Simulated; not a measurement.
# Charge state +1 of Mg_Si in SiC (F-43m), part 2 of 2

How does the lattice of SiC (F-43m) respond to Mg_Si at charge +1, and which states lie at the filling edge? The model is a cell of 54 host atoms with 1 Si taken out and 1 Mg put in.

Plane-wave PAW DFT, r2SCAN; relaxation and single points of a defect supercell at fixed charge in a uniform background.

So far: Starting point; Relaxation, r2SCAN.

### Step 3. Levels and charges at this geometry

Level of this step: plane-wave PAW DFT, r2SCAN; single point of a charged defect supercell on the structure relaxed with r2SCAN; PAW set soft_1.

This run also reports how far each state near the gap is spread, and the spin density at the nuclei.

Contents of qp1_M1.point/input.yaml:

```yaml
crystal:
  checkpoint: "../qp1_M1.relax.run"
  host: checkpoint
total_charge: 1
basis:
  ecutwfc: 500
  xc_grid: 2
hamiltonian:
  xc: r2scan
  pseudopotentials: { kind: paw, paw: { folder: soft_1 } }
kpoints:
  mp_grid: { grid: [2, 2, 2], shift: [0.5, 0.5, 0.5] }
magnetization:
  spin_polarized: true
  initial_magnetization: 1
  spin_locking: { lock_magnetization: hard }
scf:
  occupations: { method: fixed }
  max_iter: 80
output:
  forces: true
  eigenvalues: true
  charged_corrections:
    epsilon: 7.06
    static_epsilon: 10.43
    defect_position: [0.333333, 0.666667, 0.666667]
  eigenstates: { localisation: true }
  populations: true
  efg: {}
checkpoint:
  read: "../qp1_M1.relax.run"
  write: "../qp1_M1.point.run"
  compress: false
  write_wavefunctions: false
  write_every: 100000
```

Run with:

```bash
> dft run input.yaml --threads 4 --pin off --max-ram 7536MiB --backend cpu --events-out ev --progress --plain --runs-dir out
```

Numbers of over 12 decimals in the logs are rounded to 6 here.

Output:

```text
[...]
Warning: at least one further symmetry operation maps every atom of the structure, as the run holds it, onto an atom to within 2.98e-5 (fractional), and is not used: no operation is sought that the atoms, as the run holds them, miss by more than 2.00e-5, [...]
[...]
crystal.checkpoint: the structure is that of <dir>, a `relax` run, at its step 8: its result, under r2scan at a charge of 1 e; 54 atoms read, 0 with a starting moment; crystal.structure_sha256 for this input is
[...]
Crystal: 54 atoms, lattice volume = 558.142 Å³
Basis set: ecut = 500 eV, 14163 PW (Γ), exchange–correlation on 144×144×144 points (8 copies of the dense FFT grid, shifted against one another)
Bands: 165, of which v1, the nominal top of the filled ones, is band 111 counted from 1 (110 counted from 0)
Symmetry: 1 space group operations
[...]
k-points: 4 of 8 (time reversal used)
[...]
Stability of the state it starts from, as read at its close in the collinear treatment: not read, because the mixer in use, unlike msr1, does not test its closes by its own steps (another_mixer); its run was given moments
Starting moments: Σ|m| = 1 μB on 54 of 54 sites; this step starts from the density that it was given
[...]
SCF iter   1: F=—  HF=-25358.278566 eV  |F-HF|=—  |Δ(HF+E_count)|=         —  Δρ=9.55e-7 (↑9.55e-7 ↓9.39e-7)  dr2=1.17e-8  dr2_τ=1.10e-10  dr2_m=7.08e-11  M=1.000 μB ∫|m|=1.651 μB  β_m=1.20  ethr=1.68e-11  ⟨swp⟩=3.0  Hψ=3090  notcnv=0
[...]
SCF iter   2: F=-25358.278566 eV  HF=-25358.278566 eV  |F-HF|=4.56e-9  |Δ(HF+E_count)|=   3.90e-9  Δρ=7.24e-7 (↑7.19e-7 ↓7.24e-7)  dr2=6.75e-9  dr2_τ=5.32e-11  dr2_m=2.95e-11  M=1.000 μB ∫|m|=1.651 μB  ethr=5.30e-12  ⟨swp⟩=2.0  Hψ=2236  notcnv=0
SCF 1 converged in 2 iterations: F = -25358.278566 eV  dr2 = 6.75e-9
[...]
this state was not tested for a lower state beside it, because the mixer in use, unlike msr1, does not test its closes by its own steps (another_mixer; see scf.mixing.algorithm and scf.lower_state_search)
SCF converged after 2 iterations
Magnetization: 1.0000 μB (111.0000 up, 110.0000 down)
Absolute magnetization: 1.6554 μB (∫|ρ↑−ρ↓|, with the PAW one-centre terms)
[...]
Per-site moments (μB) at R_I (Å): [(-0.000102452, 0.777531), (-0.00281831, 0.776218), (-4.376079859273051e-6, 0.777850), [... 51 left out ...]
Free energy (F): -25358.278566 eV
[...]
Internal energy: -25358.278566 eV  (E = F + TS)
E sigma→0 (E₀):  -25358.278566 eV
Fermi energy:    9.536342 (↑ 9.478944, ↓ 9.593740) eV
[...]
--- Forces (eV/Å), atoms counted from 1 ---
  atom   1  Si    -0.00002322     0.00000674    -0.00004453
  atom   2  C     -0.00004010    -0.00021791    -0.00025404
  [... 10 atoms left out ...]
  atom  13  Si     0.00023422    -0.00023001    -0.00029339
  [... 3 atoms left out ...]
  atom  17  Si    -0.00013436    -0.00038304    -0.00030217
  atom  18  C      0.00002800    -0.00018232    -0.00000801
  [... 6 atoms left out ...]
  atom  25  Si     0.00001393     0.00018136    -0.00042924
  [... 3 atoms left out ...]
  atom  29  Si    -0.00030414    -0.00009252    -0.00054998
  atom  30  C     -0.00007482    -0.00006021    -0.00001083
  [... 2 atoms left out ...]
  atom  33  Si    -0.00012229    -0.00034861     0.00006992
  atom  34  C      0.00021541     0.00003658    -0.00008836
  atom  35  Mg    -0.00014854    -0.00027883    -0.00043842
  atom  36  C      0.00000633    -0.00013958     0.00020017
  [... 18 atoms left out ...]
  max |Σ_I F_I| component: 6.92e-3 eV/Å
--- PAW observables at the nuclei: V_zz in 10²¹ V/m², potentials from the cell's mean, atoms counted from 1 ---
  [... 24 lines on atoms farther from the defect left out ...]
  atom  13  Si V_zz =    +1.216304   η = 0.9056   by run symmetry: allowed
            electrostatic potential = -1361.488272 V   contact ρ = 12850.680379 e/Å³   contact ρ_s (e/Å³): all electrons +0.061767, valence +0.057351
  [... 6 lines on atoms farther from the defect left out ...]
  atom  17  Si V_zz =    -0.998383   η = 0.6435   by run symmetry: allowed
[...]
atom  18  C  V_zz =    +1.990015   η = 0.0602   by run symmetry: allowed
[...]
atom  25  Si V_zz =    +1.156508   η = 0.9639   by run symmetry: allowed
[...]
atom  29  Si V_zz =    -1.015947   η = 0.8550   by run symmetry: allowed
[...]
atom  30  C  V_zz =    +1.943236   η = 0.0509   by run symmetry: allowed
[...]
atom  33  Si V_zz =    -1.015977   η = 0.8556   by run symmetry: allowed
[...]
atom  34  C  V_zz =    +1.944280   η = 0.0509   by run symmetry: allowed
[...]
atom  35  Mg V_zz =    +0.186273   η = 0.2143   by run symmetry: allowed
[...]
atom  36  C  V_zz =    +2.168806   η = 0.0178   by run symmetry: allowed
[...]
--- Charged-cell corrections in eV (Makov–Payne, q = +1.000 e, ε = 7.060 of the electrons, 10.430 with the ions) ---
[...]
E_corr1          = +0.357746  (monopole, q²α_M/2εL)
  F Makov-Payne    = n/a  (the rows are of the electrons' constant alone; dft place-levels tells what screens the charge)
[...]
--- Band table (eV; the first three rows and the last of 8) ---
[...]
[... further k-points left out ...]
--- Löwdin populations: 54 sites ---
  site symbol       q [e]    m [muB]
     0     Si      2.9316     0.0002
     1      C      4.9562    -0.0043
  [... 10 atoms left out ...]
    12     Si      2.9511     0.0082
  [... 3 atoms left out ...]
    16     Si      2.9481     0.0106
    17      C      5.0286    -0.1685
  [... 6 atoms left out ...]
    24     Si      2.9504    -0.0102
  [... 3 atoms left out ...]
    28     Si      2.9486    -0.0070
    29      C      5.0266     0.2215
  [... 2 atoms left out ...]
    32     Si      2.9486    -0.0070
    33      C      5.0266     0.2215
    34     Mg      8.4579    -0.0042
    35      C      4.9955     0.5404
  [... 18 atoms left out ...]
  spilling = 0.009858 (of n_electrons = 221.000000)
```

It took 54 s on 4 threads of Arm Neoverse V1, shared host; peak memory 2.7 GiB; 3.5 min of CPU time.

States next to the filling edge at the first k-point, on the run's own zero (eigenstates.tsv). The participation number counts the atoms that a state is spread over, of 54; bands count from 0.

```
spin  band  energy (eV)  occupation  participation  largest share on  share
down   104        8.475        1.00           33.0               C10   0.06
down   105        8.596        1.00           34.9               C28   0.06
down   106        8.610        1.00           35.5               C12   0.05
down   107        9.016        1.00           32.2               C10   0.06
down   108        9.046        1.00           33.2               C10   0.06
down   109        9.594        1.00           10.0               C18   0.26
down   110        9.800        0.00            7.2               C36   0.32
down   111        9.901        0.00            7.7               C34   0.23
down   112       12.283        0.00           49.7               Si9   0.03
down   113       12.314        0.00           49.3               Si9   0.03
down   114       12.315        0.00           49.3               Si9   0.03
  up   105        8.565        1.00           34.3               C12   0.06
  up   106        8.575        1.00           35.3               C28   0.06
  up   107        8.830        1.00           12.3               C36   0.23
  up   108        8.975        1.00           30.3               C10   0.06
  up   109        9.021        1.00           32.3               C10   0.06
  up   110        9.479        1.00           12.0               C30   0.18
  up   111        9.750        0.00            7.4               C18   0.32
  up   112       12.240        0.00           49.8               Si9   0.03
  up   113       12.308        0.00           49.3               Si9   0.03
  up   114       12.311        0.00           49.3               Si9   0.03
  up   115       13.010        0.00           47.3              Si17   0.04
```

Löwdin populations of the atoms near the centre, and their excess over far atoms of the same element, which can also hold differences between inequivalent host sites (the log counts sites from 0):

```
atom  distance from the centre (Å)  electrons  excess
Mg35                          0.01      8.458       -
 C30                          2.10      5.027   0.086
 C34                          2.11      5.027   0.086
 C18                          2.11      5.029   0.088
 C36                          2.12      4.995   0.055
Si29                          3.09      2.949   0.017
Si13                          3.09      2.951   0.020
Si17                          3.09      2.948   0.017
```

The largest moments in the atoms' spheres: C36 0.28, C34 0.12, C30 0.12, C18 -0.08, C32 0.06, C24 0.06 μB.

Contact couplings A = (2/3) μ0 ge μB gN μN ρs / (2S h), for each element's most abundant magnetic isotope:

```
atom  isotope  distance from the centre (Å)  contact spin density (e/Å³)  A (MHz)
 C36      13C                          2.12                        0.380     63.3
 C34      13C                          2.11                        0.161     26.8
 C30      13C                          2.10                        0.161     26.8
Si53     29Si                          3.11                       -0.192     25.2
Si31     29Si                          3.10                       -0.180     23.7
Si23     29Si                          3.10                       -0.180     23.7
 C18      13C                          2.11                       -0.114    -19.0
 C24      13C                          4.75                        0.106     17.7
 C32      13C                          4.75                        0.106     17.7
Si25     29Si                          3.09                      -0.0860     11.3
```

From the caveats of place-levels on the r2SCAN run of this state at a 2×2×2 shifted mesh, each cut to its opening words:

- charge +1 (1 μB): how wide its charge is, is not read beside other atoms or cores, and a band state would take no correction
- charge +1 (1 μB): its alignment with the host at atomic sites is doubtful: the mean over the far sites moves by -0.1573 eV from their farther parts to their nearer, more than [...]
- charge +1 (1 μB): filled levels lie above empty ones at the fixed electron count
- charge +1 (1 μB): flagged: stability check not made

### Step 4. What came out

| Item | Value |
| --- | --- |
| charge | +1 |
| total moment | 1.00 μB, locked in the input |
| energy gained in the first finished relaxation of this state as set up | 3.90 eV, from the randomly displaced start |
| largest displacement from the ideal sites | 0.23 Å |
| neighbours of Mg35 | C 2.11, C 2.11, C 2.11, C 2.11, Si 3.09, Si 3.09, Si 3.10, Si 3.10, Si 3.10, Si 3.10, Si 3.10, Si 3.10, Si 3.10, Si 3.10 Å |
| move of Mg35 off its site | 0.01 Å |
| states at the filling edge | highest filled above lowest empty |
| largest moment in an atom's sphere | 0.28 μB on C36 |

At charge +1 the cell relaxes by 3.90 eV from its start (a figure that depends in part on that start) in its first finished relaxation; after the last one (r2SCAN) atoms stand up to 0.23 Å from the ideal sites. place-levels (r2SCAN) holds charge +1 at 1 μB (lowest) and 3 μB (0.12 eV over the lowest), and puts (+1/0) at -0.04 eV above the valence top, with a gap of 1.71 eV. The energy fell by 3.901 eV from the randomly displaced start; against the sites as typed, C36 ends farthest off, by 0.23 Å, once the mean shift is taken out. Under r2SCAN at a 2×2×2 shifted mesh, the highest filled level lies above the lowest empty one, over k-points or spin channels, which fixed occupations don't describe. Limits: r2SCAN makes the gap too small and tends to spread out bound carriers.

[Logs are printed without paths, hosts, clocks, repeated set-up lines and the standing remarks that a program may print on its own settings, such as how far it seeks lower states.]

[Hosts, paths, dates, database ids (printed as entryN), source tags and the programs' standing remarks are cut or masked in the printed files.]

[A defect's name tells the site on which it was built; relaxed atoms can leave that site.]

[For some hosts the program warned that the k-mesh of the response run may be too coarse for force constants and the static dielectric constant; such warnings are not shown here.]
